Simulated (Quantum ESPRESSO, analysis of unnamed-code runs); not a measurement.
# AlN (P6_3mc):V_N, the line between charges +1/0 (Quantum ESPRESSO)

How strongly does a change of charge (+1/0) at V_N couple to the lattice of AlN (P6_3mc)? Model: a cell of 72 host atoms with 1 N taken out.

Main program and level: Quantum ESPRESSO 7.5; Quantum ESPRESSO plane-wave DFT, PBE, GBRV 1.5 PBE potentials; two charge states of a defect supercell and the line between their minima.

This is a report of a sequence of runs, with most program output left out.

## (1) The starting structure

The cell holds 71 atoms: 36 Al and 35 N. Its edges and angles: a = 9.397 Å, b = 9.397 Å, c = 10.048 Å, α = 90.0°, β = 90.0°, γ = 120.0°. It derives from AlN. Nearest the centre at fractional (0.556, 0.444, 0.440): Al57 at 1.90 Å, Al26 at 1.91 Å, Al34 at 1.92 Å, Al33 at 1.94 Å, N59 at 3.07 Å, N39 at 3.09 Å, N28 at 3.09 Å, N32 at 3.10 Å. The cell carries charge +1.

The host's cell was relaxed beforehand at this level; the supercell's shortest repeat is 9.4 Å, and it is sampled at the zone centre.

## (2) Relaxation at charge +1

Each charge is relaxed from slightly displaced atoms, without symmetry and at a held total moment; a net charge is offset by a uniform background.

pw.in reads:

```
&CONTROL
  calculation = 'relax'
  prefix = 'pwscf'
  outdir = './tmp'
  pseudo_dir = './pseudo'
  tprnfor = .true.
  disk_io = 'low'
  nstep = 90
  forc_conv_thr = 0.00047
  etot_conv_thr = 0.0001
/
&SYSTEM
  ibrav = 0
  nat = 71
  ntyp = 2
  ecutwfc = 45
  ecutrho = 360
  nbnd = 149
  occupations = 'smearing'
  smearing = 'fd'
  degauss = 0.00073499
  tot_charge = 1
  nosym = .true.
/
&ELECTRONS
  conv_thr = 7d-08
  electron_maxstep = 100
  mixing_beta = 0.5
/
&IONS
  ion_dynamics = 'bfgs'
/
ATOMIC_SPECIES
Al    26.9815 al_pbe_v1.uspp.F.UPF
N     14.0070 n_pbe_v1.2.uspp.F.UPF
CELL_PARAMETERS angstrom
   9.3970839448    0.0000000002    0.0000000000
  -4.6985421224    8.1381134997    0.0000000000
   0.0000000000    0.0000000000   10.0476192050
ATOMIC_POSITIONS crystal
Al     0.2224995077    0.1116617515    0.2492384441
Al     0.1092704920    0.2213841837    0.4981672819
N      0.2235533553    0.1135813666    0.4396174873
N      0.1105721165    0.2231250899    0.1908850913
Al     0.2215329801    0.1093960908    0.7496040323
[... 2 atom lines left out ...]
N      0.1095677828    0.2198860926    0.6907572661
Al     0.2223001621    0.4440998961    0.2458904542
[... 1 atom line left out ...]
N      0.2193394672    0.4435638585    0.4388914757
[... 1 atom line left out ...]
Al     0.2229853553    0.4460745322    0.7487764502
[... 11 atom lines left out ...]
Al     0.5547265679    0.1109317928    0.2515242884
Al     0.4452433409    0.2216191104    0.4990974584
N      0.5565602535    0.1139192474    0.4397133034
N      0.4442846390    0.2228721081    0.1901720008
Al     0.5542139311    0.1090576848    0.7496305018
[... 2 atom lines left out ...]
N      0.4461189132    0.2222122710    0.6912232242
Al     0.5538144781    0.4450834367    0.2471273974
Al     0.4409149674    0.5549943513    0.4983042082
N      0.4467750552    0.5596930450    0.1891106259
Al     0.5547488912    0.4448230396    0.7503837171
[... 2 atom lines left out ...]
N      0.4435289676    0.5536119527    0.6907402094
Al     0.5550818988    0.7795694696    0.2499354507
[... 1 atom line left out ...]
N      0.5513239811    0.7756923902    0.4408939782
[... 1 atom line left out ...]
Al     0.5559842916    0.7762193743    0.7508106508
[... 4 atom lines left out ...]
Al     0.7756008757    0.2198671472    0.5015243695
[... 1 atom line left out ...]
N      0.7763682724    0.2216200839    0.1895159341
[... 4 atom lines left out ...]
Al     0.8862570454    0.4411985692    0.2507448675
Al     0.7778061946    0.5556872368    0.4985245830
N      0.8891178238    0.4434504218    0.4401389590
N      0.7748879790    0.5533140616    0.1923461014
Al     0.8883482388    0.4449820624    0.7495972566
[... 2 atom lines left out ...]
N      0.7802829179    0.5568098602    0.6909234784
Al     0.8867156870    0.7752305609    0.2510652467
Al     0.7791907827    0.8886295392    0.5004566755
N      0.8909022714    0.7793097984    0.4417278230
[... 4 atom lines left out ...]
N      0.7785318587    0.8904366581    0.6878982877
K_POINTS gamma
```

On the command line:

```bash
OMP_NUM_THREADS=1 mpirun -n 4 pw.x -in pw.in > pw.out
```

Wall time 4.1 min (4 MPI ranks of Arm Neoverse V1, shared host); peak memory 1.2 GiB; 16 min of CPU time.

The steps of the relaxation:

| step | energy less that of the first step (eV) |
| --- | --- |
| 0 | 0.0000 |
| 1 | -0.4572 |
| 2 | -0.5521 |
| 3 | -0.5672 |
| 4 | -0.5769 |
| 5 | -0.5809 |
| 6 | -0.5836 |
| 7 | -0.5850 |
| 8 | -0.5859 |
| 9 | -0.5864 |
| 10 | -0.5866 |
| 11 | -0.5868 |
| 12 | -0.5869 |

The atoms that moved most (Å):

| atom | dx | dy | dz | length |
| --- | --- | --- | --- | --- |
| Al33 | 0.015 | -0.004 | -0.084 | 0.086 |
| Al57 | 0.036 | 0.022 | 0.026 | 0.049 |
| Al26 | -0.014 | -0.041 | 0.019 | 0.047 |
| N7 | 0.028 | 0.020 | 0.031 | 0.047 |
| N43 | 0.028 | -0.013 | 0.030 | 0.043 |
| N35 | -0.008 | -0.034 | 0.025 | 0.043 |
| Al34 | -0.012 | 0.028 | 0.027 | 0.040 |
| Al64 | 0.001 | 0.031 | -0.026 | 0.040 |

Levels next to the filling edge at the end (bands from 1, the run's own zero):

| spin | band | energy (eV) | filled by count |
| --- | --- | --- | --- |
| both | 137 | 6.336 | yes |
| both | 138 | 6.648 | yes |
| both | 139 | 6.648 | yes |
| both | 140 | 6.801 | yes |
| both | 141 | 6.829 | yes |
| both | 142 | 10.780 | no |
| both | 143 | 11.077 | no |
| both | 144 | 11.136 | no |
| both | 145 | 11.139 | no |
| both | 146 | 11.916 | no |

First to last step the energy falls by 0.587 eV; the largest move, 0.09 Å, is that of Al33.

## (3) Relaxation at charge 0

The state with one electron more starts from the ideal cell with other random displacements.

pw.in reads:

```
&CONTROL
  calculation = 'relax'
  prefix = 'pwscf'
  outdir = './tmp'
  pseudo_dir = './pseudo'
  tprnfor = .true.
  disk_io = 'low'
  nstep = 90
  forc_conv_thr = 0.00047
  etot_conv_thr = 0.0001
/
&SYSTEM
  ibrav = 0
  nat = 71
  ntyp = 2
  ecutwfc = 45
  ecutrho = 360
  nbnd = 150
  occupations = 'smearing'
  smearing = 'fd'
  degauss = 0.00073499
  nspin = 2
  starting_magnetization(1) = 0.1667
  starting_magnetization(2) = 0.1
  tot_magnetization = 1
  nosym = .true.
/
&ELECTRONS
  conv_thr = 7d-08
  electron_maxstep = 100
  mixing_beta = 0.3
/
&IONS
  ion_dynamics = 'bfgs'
/
ATOMIC_SPECIES
Al    26.9815 al_pbe_v1.uspp.F.UPF
N     14.0070 n_pbe_v1.2.uspp.F.UPF
CELL_PARAMETERS angstrom
   9.3970839448    0.0000000002    0.0000000000
  -4.6985421224    8.1381134997    0.0000000000
   0.0000000000    0.0000000000   10.0476192050
ATOMIC_POSITIONS crystal
Al     0.2190931557    0.1115890445    0.2497139653
Al     0.1107542626    0.2222932498    0.4983630461
[... 23 atom lines left out ...]
Al     0.4431992396    0.2215044336    0.4969354849
[... 5 atom lines left out ...]
N      0.4453154917    0.2223467311    0.6898354862
Al     0.5537236225    0.4443212055    0.2509519782
Al     0.4436084353    0.5551367079    0.4993177219
N      0.4431512801    0.5526193524    0.1900008739
[... 21 atom lines left out ...]
Al     0.7760469076    0.5557700202    0.4979295136
[... 13 atom lines left out ...]
N      0.7781944915    0.8865817021    0.6919530168
K_POINTS gamma
```

Elapsed: 8.3 min, on 4 MPI ranks; peak memory 1.4 GiB.

Step by step:

| step | energy less that of the first step (eV) |
| --- | --- |
| 0 | 0.0000 |
| 1 | -0.4198 |
| 2 | -0.5547 |
| 3 | -0.5821 |
| 4 | -0.6025 |
| 5 | -0.6211 |
| 6 | -0.6307 |
| 7 | -0.6345 |
| 8 | -0.6377 |
| 9 | -0.6387 |
| 10 | -0.6391 |
| 11 | -0.6393 |
| 12 | -0.6394 |

The atoms that moved most (Å):

| atom | dx | dy | dz | length |
| --- | --- | --- | --- | --- |
| Al33 | 0.029 | -0.011 | -0.104 | 0.108 |
| Al26 | 0.004 | 0.056 | 0.057 | 0.080 |
| Al34 | 0.045 | -0.022 | 0.061 | 0.078 |
| Al57 | -0.032 | -0.027 | 0.049 | 0.065 |
| N28 | -0.011 | -0.028 | -0.055 | 0.063 |
| N59 | 0.024 | 0.001 | -0.048 | 0.054 |
| Al30 | -0.024 | -0.018 | -0.044 | 0.053 |
| Al61 | 0.025 | -0.012 | -0.041 | 0.050 |

Levels next to the filling edge at the end (bands from 1, the run's own zero):

| spin | band | energy (eV) | filled by count |
| --- | --- | --- | --- |
| up | 138 | 6.563 | yes |
| up | 139 | 6.624 | yes |
| up | 140 | 6.624 | yes |
| up | 141 | 6.800 | yes |
| up | 142 | 10.141 | yes |
| up | 143 | 10.916 | no |
| up | 144 | 10.943 | no |
| up | 145 | 11.076 | no |
| up | 146 | 11.856 | no |
| up | 147 | 11.863 | no |
| down | 137 | 6.333 | yes |
| down | 138 | 6.629 | yes |
| down | 139 | 6.630 | yes |
| down | 140 | 6.778 | yes |
| down | 141 | 6.817 | yes |
| down | 142 | 10.818 | no |
| down | 143 | 11.094 | no |
| down | 144 | 11.142 | no |
| down | 145 | 11.154 | no |
| down | 146 | 11.938 | no |

From the first step to the last the energy fell by 0.639 eV, and the largest move was 0.11 Å (Al33).

## (4) Single points along the line

The straight line between the two minima reduces the change of structure to one coordinate; points past both ends test how harmonic the wells are.

R(λ) = R₀ + λ (R₁ − R₀), centre of mass held: λ = 0 is the minimum of charge 0, λ = 1 that of charge +1. One of the runs, charge +1 at λ = 0:

pw.in reads:

```
&CONTROL
  calculation = 'scf'
  prefix = 'pwscf'
  outdir = './tmp'
  pseudo_dir = './pseudo'
  tprnfor = .true.
  disk_io = 'low'
/
&SYSTEM
  ibrav = 0
  nat = 71
  ntyp = 2
  ecutwfc = 45
  ecutrho = 360
  nbnd = 149
  occupations = 'smearing'
  smearing = 'fd'
  degauss = 0.00073499
  tot_charge = 1
  nosym = .true.
/
&ELECTRONS
  conv_thr = 7d-08
  electron_maxstep = 100
  mixing_beta = 0.5
  startingpot = 'file'
  startingwfc = 'file'
/
ATOMIC_SPECIES
Al    26.9815 al_pbe_v1.uspp.F.UPF
N     14.0070 n_pbe_v1.2.uspp.F.UPF
CELL_PARAMETERS angstrom
   9.3970839448    0.0000000002    0.0000000000
  -4.6985421224    8.1381134997    0.0000000000
   0.0000000000    0.0000000000   10.0476192050
ATOMIC_POSITIONS crystal
Al     0.2232331062    0.1118585840    0.2485520207
Al     0.1111199546    0.2220657143    0.5000158769
[... 23 atom lines left out ...]
Al     0.4470770337    0.2284298285    0.5025772681
[... 6 atom lines left out ...]
Al     0.5560906630    0.4429747126    0.2406405467
Al     0.4470302908    0.5524685240    0.5053452516
[... 1 atom line left out ...]
Al     0.5549619847    0.4443835113    0.7454351059
[... 5 atom lines left out ...]
N      0.5554156227    0.7745330800    0.4408839820
[... 14 atom lines left out ...]
Al     0.7710028687    0.5524335625    0.5028465041
[... 13 atom lines left out ...]
N      0.7775798933    0.8887649627    0.6907744288
K_POINTS gamma
```

It took 27 s on 4 MPI ranks; peak memory 0.69 GiB.

Energies over each state's relaxed minimum (eV):

| λ | Q (amu½ Å) | charge +1 | charge 0 |
| --- | --- | --- | --- |
| -0.4 | -0.486 | 0.9138 | 0.0741 |
| 0 | 0.000 | 0.4649 | 0.0000 |
| 0.5 | 0.608 | 0.1158 | 0.1112 |
| 1 | 1.216 | 0.0000 | 0.4208 |
| 1.4 | 1.702 | 0.0728 | 0.6366 * |

A star marks a point with partly filled levels or a much changed spin density, which may lie on another state.

The 8 points took 5.9 min together.

## (5) Configuration-coordinate diagram

Each curve is fitted by a parabola E = ½ Ω² Q² through its minimum; S = relaxation energy / ħΩ. Starred points are left out of the fits.

ΔQ = 1.215 amu½ Å, ΔR = 0.261 Å, modal mass 21.7 amu.

| state | ħΩ (meV) | relaxation energy (eV) | S | largest miss (meV) |
| --- | --- | --- | --- | --- |
| charge +1 | 51.3 | 0.465 | 9.05 | 1.8 |
| charge 0 | 48.9 | 0.421 | 8.60 | 6.4 |

## (6) Summary of results

```json
{
  "ΔQ": "1.22 amu½ Å",
  "relaxation energy of charge plus 1": "0.46 eV",
  "relaxation energy of charge 0": "0.42 eV",
  "Huang–Rhys factor of charge 0": "8.6"
}
```

**Reading.** The change of charge moves the atoms by ΔQ = 1.22 amu½ Å, and the cell's lattice takes up 0.46 eV (charge +1) and 0.42 eV (charge 0). From the minimum of charge 0 to that of charge +1 the largest moves are 0.07 to 0.10 Å, by 3 Al and 2 N atoms, 1.9 to 3.2 Å from the defect's centre. These are differences at fixed charge from uncorrected cell energies; ions beyond the cell can't answer, so in an ionic host they are too small. No level is placed here, since that needs the host's edges and a correction. The runs told in this session's steps took 18 min of wall time together, on 4 MPI ranks. Limits: one start from small random displacements, which can miss a deeper distorted minimum; one cell of 71 atoms at the zone centre, images 9.4 Å apart; that one point can miss the host's band edges, so a level near an edge may be bound by the sampling alone; PBE makes the gap too small and tends to spread out bound carriers.

[Logs are printed without paths, hosts, clocks, repeated set-up lines and the standing remarks that a program may print on its own settings, such as how far it seeks lower states.]

[Hosts, paths, dates, database ids (printed as entryN), source tags and the programs' standing remarks are cut or masked in the printed files.]
